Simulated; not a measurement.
**Magnetic state of hypothetical ZnCr3B from several starts**

Wanted: the moments of hypothetical ZnCr3B and the energy of each order that was tried.

Main program and level: unnamed code; PBE; plane-wave spin-polarised DFT, collinear, default PAW files, relaxation of atoms and cell.

This is a report of a sequence of runs, with most program output left out.

In doubt: warnings of the run leave room for a lower electronic state (step 2), so energies may not be the lowest and differences between runs may mislead.

### Step 1. The structure

The structure is cubic, space group Pm-3m (No. 221). The conventional cell has a = 3.889 Å, b = 3.889 Å, c = 3.889 Å, α = 90.00°, β = 90.00°, γ = 90.00°. Nearest to Cr lie 2 B at 1.94 Å and 8 Cr at 2.75 Å and 4 Zn at 2.75 Å. Nearest to Zn lie 12 Cr at 2.75 Å. Nearest to B lie 6 Cr at 1.94 Å. invented: Mn3ZnC (Pm-3m) with B for C, Cr for Mn. Farther neighbours are not listed.

### Step 2. A first, coarse relaxation

Lattice and positions are set free, within the symmetry that the program keeps.

Contents of input.yaml:

```yaml
crystal:
  lattice:
    - [3.888942, 0.0, 0.0]
    - [0.0, 3.888942, 0.0]
    - [0.0, 0.0, 3.888942]
  atoms:
    - { symbol: Cr, position: [0.0, 0.5, 0.5], spin: 2.5 }
    - { symbol: Cr, position: [0.5, 0.5, 0.0], spin: 2.5 }
    - { symbol: Cr, position: [0.5, 0.0, 0.5], spin: 2.5 }
    - { symbol: Zn, position: [0.0, 0.0, 0.0] }
    - { symbol: B, position: [0.5, 0.5, 0.5] }
magnetization:
  spin_polarized: true
kpoints:
  mp_grid: { grid: [6, 6, 6] }
hamiltonian:
  xc: pbe
scf:
  occupations: { method: fermi_dirac, width: 0.1 }
  lower_state_search: "off"
relax:
  adjacent_minimum: "off"
  f_tol: 0.05
  max_steps: 40
  cell: { stress_tol: 0.5 }
```

Run with:

```console
$ dft run input.yaml --threads 2 --pin off --max-ram 5120MiB --backend cpu --events-out ev --progress --plain --runs-dir out
```

Run time: 28 s. Hardware: 2 threads of Arm Neoverse V1, shared host; peak memory 0.4 GiB.

Relaxation path:

```csv
step,energy less that of the first step (eV),largest force component (eV/Å),pressure (GPa),volume (Å³)
1,0.0000,0.0000,2.78,58.82
2,-0.0061,0.0000,0.88,59.40
3,-0.0067,0.0000,0.02,59.68
4*,-0.0076,0.0000,0.04,59.68
```

Relaxation steps marked * repeat the geometry before them on a plane-wave basis chosen anew for their cell, so energy and pressure can jump there.

The run keeps the 48 symmetry operations that it works with, so distortions that break them were not tested.

```csv
"conventional cell, symmetrised",before,after,change
a (Å),3.889,3.908,+0.5 %
b (Å),3.889,3.908,+0.5 %
c (Å),3.889,3.908,+0.5 %
volume (Å³/atom),11.76,11.94,+1.5 %
```

The relaxation ends with a pressure of 0.04 GPa.

### Step 3. Relaxation

This relaxation starts from the cell in which the run before ended, with a plane-wave basis chosen for that cell.

input.yaml, the sections that differ from step 2:

```yaml
crystal:
  lattice:
    - [3.90781611, 0.0, 0.0]
    - [0.0, 3.90781611, 0.0]
    - [0.0, 0.0, 3.90781611]
  atoms:
    - { symbol: Cr, position: [0.0, 0.5, 0.5], spin: 2.5 }
    - { symbol: Cr, position: [0.5, 0.5, 0.0], spin: 2.5 }
    - { symbol: Cr, position: [0.5, 0.0, 0.5], spin: 2.5 }
    - { symbol: Zn, position: [0.0, 0.0, 0.0] }
    - { symbol: B, position: [0.5, 0.5, 0.5] }
kpoints:
  mp_grid: { grid: [10, 10, 10] }
relax:
  adjacent_minimum: "off"
  f_tol: 0.01
  max_steps: 60
  cell: {}
# magnetization, hamiltonian, scf: as in step 2
```

Run time: 51 s. Hardware: 2 threads; peak memory 0.49 GiB; 1.7 min of CPU time.

The steps of the relaxation:

```
step  energy less that of the first step (eV)  largest force component (eV/Å)  pressure (GPa)  volume (Å³)
   1                                   0.0000                          0.0000            1.14        59.68
   2                                  -0.0011                          0.0000            0.57        59.93
   3                                  -0.0014                          0.0000           -0.05        60.19
  4*                                  -0.0018                          0.0000           -0.04        60.19
```

Relaxation steps marked * repeat the geometry before them on a plane-wave basis chosen anew for their cell, so energy and pressure can jump there.

Forces are held to the 48 operations that the run works with; a distortion that breaks them can't arise in this run.

```
conventional cell, symmetrised  before  after  change
                         a (Å)   3.908  3.919  +0.3 %
                         b (Å)   3.908  3.919  +0.3 %
                         c (Å)   3.908  3.919  +0.3 %
              volume (Å³/atom)   11.94  12.04  +0.9 %
```

The relaxation ends with a pressure of -0.04 GPa.

### Step 4. Start 1: ferro +++

The density is converged from the given moments; the state reached depends on that start.

All moments start parallel, the simplest order.

input.yaml, the sections that differ from step 3:

```yaml
crystal:
  lattice:
    - [3.91909806, 0.0, 0.0]
    - [0.0, 3.91909806, 0.0]
    - [0.0, 0.0, 3.91909806]
  atoms:
    - { symbol: Cr, position: [0.0, 0.5, 0.5], spin: 2.5 }
    - { symbol: Cr, position: [0.5, 0.5, 0.0], spin: 2.5 }
    - { symbol: Cr, position: [0.5, 0.0, 0.5], spin: 2.5 }
    - { symbol: Zn, position: [0.0, 0.0, 0.0] }
    - { symbol: B, position: [0.5, 0.5, 0.5] }
checkpoint:
  write: ground.run
  compress: false
  write_wavefunctions: false
  write_every: 100000
output:
  write_density: true
  write_potential: true
  elf: true
  volumetric_format: npy
# magnetization, kpoints, hamiltonian, scf: as in step 3
# relax: removed
```

The job ended after 19 s (2 threads; peak memory 0.46 GiB).

Site moment by atom:

```
atom  site moment (μB)
 Cr1             0.591
 Cr2             0.591
 Cr3             0.591
 Zn4            -0.010
  B5            -0.021
```

The run ends ferromagnetic, with moments up to 0.591 μB.

Spin density in the ac plane at fractional y = 0.500, with atoms of Cr and B within 0.2 Å of it.

Values in e/Å³, 14 rows by 14 columns, each cell a mean:
```
0.0 0.0 0.0 0.0 0.1 0.3 0.6 0.8 0.5 0.2 0.1 0.0 0.0 0.0
0.0 0.0 0.0 0.0 0.0 0.1 0.3 0.4 0.2 0.1 0.0 0.0 0.0 0.0
0.0 0.0 0.0 0.0 0.0 0.0 0.1 0.1 0.1 0.0 0.0 0.0 0.0 0.0
0.1 0.1 0.0 0.0 0.0 0.0 0.0 0.0 0.0 0.0 0.0 0.0 0.0 0.1
0.3 0.2 0.1 0.0 0.0 0.0 0.0 0.0 0.0 0.0 0.0 0.0 0.1 0.2
0.7 0.4 0.2 0.0 0.0 0.0 0.0 0.0 0.0 0.0 0.0 0.1 0.2 0.5
1.0 0.6 0.3 0.1 0.0 0.0 0.0 0.0 0.0 0.0 0.0 0.1 0.4 0.8
0.8 0.5 0.2 0.1 0.0 0.0 0.0 0.0 0.0 0.0 0.0 0.1 0.3 0.6
0.4 0.2 0.1 0.0 0.0 0.0 0.0 0.0 0.0 0.0 0.0 0.0 0.1 0.3
0.1 0.1 0.0 0.0 0.0 0.0 0.0 0.0 0.0 0.0 0.0 0.0 0.0 0.1
0.0 0.0 0.0 0.0 0.0 0.0 0.1 0.1 0.0 0.0 0.0 0.0 0.0 0.0
0.0 0.0 0.0 0.0 0.0 0.1 0.2 0.3 0.2 0.1 0.0 0.0 0.0 0.0
0.0 0.0 0.0 0.0 0.1 0.2 0.5 0.6 0.4 0.2 0.1 0.0 0.0 0.0
0.0 0.0 0.0 0.0 0.1 0.4 0.8 1.0 0.7 0.3 0.1 0.0 0.0 0.0
```
Columns run along a (3.9 Å), rows up along c (3.9 Å). Atoms in or near the plane, at fractional coordinates: Cr at (0.00, 0.50), Cr at (0.50, 0.00), B at (0.50, 0.50).

Valence density in the ac plane at fractional y = 0.500, with atoms of Cr and B within 0.2 Å of it. It is the smooth field of the valence electrons, not physical close to the nuclei.

Ten even steps from '_' (0 e/Å³) to '@' (20 e/Å³), each cell a mean:
```
__________::++##==..________
____________::--..__________
____________________________
____________________________
....______________________..
**==..__________________..==
@@**..__________________--##
##==..__________________::++
--..______________________::
____________________________
____________________________
____________......__________
__________..==**==..________
__________--##@@**..________
```
Columns run along a (3.9 Å), rows up along c (3.9 Å). Atoms in or near the plane, at fractional coordinates: Cr at (0.00, 0.50), Cr at (0.50, 0.00), B at (0.50, 0.50).

ELF in the ac plane at fractional y = 0.500, with atoms of Cr and B within 0.2 Å of it. It is the smooth field of the valence electrons, not physical close to the nuclei.

Ten even steps from '_' (0.02) to '@' (0.94), each cell a mean:
```
----::..::**@@@@%%++::..----
::----::..==**##**--..::----
....::--::::::--::::::--::..
::::..--==============::..::
**++::::++##**++****==::--++
@@%%==::++**--..--**==::**%%
@@@@++::++==____..++==--##@@
@@%%++::++++::__--**==::**@@
##**--::++##++==**##==::==**
--::..--++++++++++++==::..::
....::----::::::::::----::..
::::--::..--++++==::..::--::
----::..::**%%@@%%++::..----
----::..--##@@@@@@**::..::--
```
Columns run along a (3.9 Å), rows up along c (3.9 Å). Atoms in or near the plane, at fractional coordinates: Cr at (0.00, 0.50), Cr at (0.50, 0.00), B at (0.50, 0.50).

### Step 5. Run 2 (antiferro q=(0,1/2,1/2) +−+−+−)

Wavevectors q are in fractions of the reciprocal vectors of the first cell as typed.

Now an order with opposed moments, at the same cutoff and smearing.

The cell is doubled to 10 atoms to hold this order.

input.yaml, the sections that differ from step 4:

```yaml
crystal:
  lattice:
    - [3.91909806, 0.0, 0.0]
    - [0.0, 7.83819612, 0.0]
    - [0.0, 3.91909806, 3.91909806]
  atoms:
    - { symbol: Cr, position: [0.0, 0.0, 0.5], spin: 2.5 }
    - { symbol: Cr, position: [0.0, 0.5, 0.5], spin: -2.5 }
    - { symbol: Cr, position: [0.5, 0.25, 0.0], spin: 2.5 }
    - { symbol: Cr, position: [0.5, 0.75, 0.0], spin: -2.5 }
    - { symbol: Cr, position: [0.5, 0.75, 0.5], spin: 2.5 }
    - { symbol: Cr, position: [0.5, 0.25, 0.5], spin: -2.5 }
    - { symbol: Zn, position: [0.0, 0.0, 0.0] }
    - { symbol: Zn, position: [0.0, 0.5, 0.0] }
    - { symbol: B, position: [0.5, 0.0, 0.5] }
    - { symbol: B, position: [0.5, 0.5, 0.5] }
kpoints:
  mp_grid: { grid: [10, 5, 10] }
# magnetization, hamiltonian, scf, checkpoint: as in step 4
# output: removed
```

Elapsed: 2.7 min, on 2 threads; peak memory 1.2 GiB; 5.4 min of CPU time.

Site moment by atom:

| atom | site moment (μB) |
| --- | --- |
| Cr1 | 0.00 |
| Cr2 | 0.00 |
| Cr3 | 1.18 |
| Cr4 | -1.18 |
| Cr5 | 1.18 |
| Cr6 | -1.18 |
| Zn7 | 0.00 |
| Zn8 | 0.00 |
| B9 | 0.00 |
| B10 | 0.00 |

The run ends antiferromagnetic, with moments up to 1.18 μB; some typed moments fell under 0.15 μB, 16.1 meV an atom below the first run in free energy.

### Step 6. Order 3, typed as antiferro q=(1/2,1/2,1/2) +−+−+−

This order needs a doubled cell of 10 atoms.

This run holds the same structure in another cell (a 3.919 → 7.838 Å, b 7.838 → 5.542 Å, α 45.0 → 60.0°, β 90.0 → 45.0°, γ 90.0 → 45.0°).

input.yaml, the sections that differ from step 5:

```yaml
crystal:
  lattice:
    - [7.83819612, 0.0, 0.0]
    - [3.91909806, 3.91909806, 0.0]
    - [3.91909806, 0.0, 3.91909806]
  atoms:
    - { symbol: Cr, position: [0.5, 0.5, 0.5], spin: 2.5 }
    - { symbol: Cr, position: [0.0, 0.5, 0.5], spin: -2.5 }
    - { symbol: Cr, position: [0.0, 0.5, 0.0], spin: 2.5 }
    - { symbol: Cr, position: [0.5, 0.5, 0.0], spin: -2.5 }
    - { symbol: Cr, position: [0.0, 0.0, 0.5], spin: 2.5 }
    - { symbol: Cr, position: [0.5, 0.0, 0.5], spin: -2.5 }
    - { symbol: Zn, position: [0.0, 0.0, 0.0] }
    - { symbol: Zn, position: [0.5, 0.0, 0.0] }
    - { symbol: B, position: [0.75, 0.5, 0.5] }
    - { symbol: B, position: [0.25, 0.5, 0.5] }
kpoints:
  mp_grid: { grid: [5, 10, 10] }
# magnetization, hamiltonian, scf, checkpoint: as in step 5
```

It took 36 s on 2 threads; peak memory 0.92 GiB; 71 s of CPU time.

Site moment by atom:

| atom | site moment (μB) |
| --- | --- |
| Cr1 | 0.731 |
| Cr2 | -0.731 |
| Cr3 | 0.731 |
| Cr4 | -0.731 |
| Cr5 | 0.731 |
| Cr6 | -0.731 |
| Zn7 | 0.000 |
| Zn8 | 0.000 |
| B9 | 0.000 |
| B10 | 0.000 |

The run ends antiferromagnetic, with moments up to 0.731 μB, 4.55 meV an atom below the first run in free energy.

### Step 7. Order 4, typed as antiferro q=(0,0,1/2) +−+−+−

The cell is doubled to 10 atoms to hold this order.

This run holds the same structure in another cell (a 7.838 → 3.919 Å, b 5.542 → 3.919 Å, c 5.542 → 7.838 Å, α 60.0 → 90.0°, β 45.0 → 90.0°, γ 45.0 → 90.0°).

input.yaml, the sections that differ from step 6:

```yaml
crystal:
  lattice:
    - [3.91909806, 0.0, 0.0]
    - [0.0, 3.91909806, 0.0]
    - [0.0, 0.0, 7.83819612]
  atoms:
    - { symbol: Cr, position: [0.0, 0.5, 0.25], spin: 2.5 }
    - { symbol: Cr, position: [0.0, 0.5, 0.75], spin: -2.5 }
    - { symbol: Cr, position: [0.5, 0.5, 0.0], spin: 2.5 }
    - { symbol: Cr, position: [0.5, 0.5, 0.5], spin: -2.5 }
    - { symbol: Cr, position: [0.5, 0.0, 0.25], spin: 2.5 }
    - { symbol: Cr, position: [0.5, 0.0, 0.75], spin: -2.5 }
    - { symbol: Zn, position: [0.0, 0.0, 0.0] }
    - { symbol: Zn, position: [0.0, 0.0, 0.5] }
    - { symbol: B, position: [0.5, 0.5, 0.25] }
    - { symbol: B, position: [0.5, 0.5, 0.75] }
kpoints:
  mp_grid: { grid: [10, 10, 5] }
# magnetization, hamiltonian, scf, checkpoint: as in step 6
```

It took 1.8 min on 2 threads; peak memory 0.87 GiB.

The run ends antiferromagnetic, with moments up to 1.23 μB; some typed moments fell under 0.15 μB, 8.67 meV an atom below the first run in free energy.

### Step 8. The states side by side

Lowest of the starts tried; no proof of the ground state; magnetic atoms are those with over 0.18 μB in the lowest state with moments; «order kept» is no where a typed moment turned over or fell under 0.15 μB. Ranking, by row:

```csv
typed order,final state,order kept,energy over the lowest (meV an atom),energy (meV a magnetic atom),largest moment (μB),net moment (μB a cell),atoms
"antiferro q=(0,1/2,1/2) +-+-+-",antiferromagnetic,no,0,0,1.182,0,10
"antiferro q=(0,0,1/2) +-+-+-",antiferromagnetic,no,7.446,18.61,1.226,0,10
"antiferro q=(1/2,1/2,1/2) +-+-+-",antiferromagnetic,yes,11.56,28.9,0.731,0,10
ferro +++,ferromagnetic,yes,16.11,40.28,0.591,2.166,5
```

### Step 9. What came out

* lowest state found: antiferromagnetic (typed antiferro q=(0,1/2,1/2) +−+−+−)
* largest site moment in that state: 1.18 μB
* net moment a cell in that state: 0 μB
* next state: antiferromagnetic, 18.6 meV a magnetic atom higher

Of the runs that finished, the antiferromagnetic state from the start «antiferro q=(0,1/2,1/2) +−+−+−» lies lowest, with moments up to 1.18 μB, 19 meV a magnetic atom below the next, another antiferromagnetic state. 2 of 4 starts lost or turned typed moments, so their energies belong to the state reached, not the one typed. Over both relaxations the volume changed by +2.3 %. The shortest Cr–Cr distance went from 2.75 to 2.77 Å.

What this leaves open: Only free energies at a smearing of 0.1 eV are compared; with states at the Fermi level the differences shift at zero width. Only the starts of this study were tried; further patterns, canted and longer-period orders are not in the ranking. The program's own search for lower states was off in the run that this rests on. The compound is invented; its stability against other structures was not tested.

[Logs and program files are shortened in this print: banners, set-up blocks, solver, clock and traceback lines can be left out without a mark of their own.]

[Logs are printed without paths, hosts, clocks, repeated set-up lines and the standing remarks that a program may print on its own settings, such as how far it seeks lower states.]

[Hosts, paths, dates, database ids (printed as entryN), source tags and the programs' standing remarks are cut or masked in the printed files.]

[Where a cell is said to come from a database of computed structures, the database is the Materials Project.]
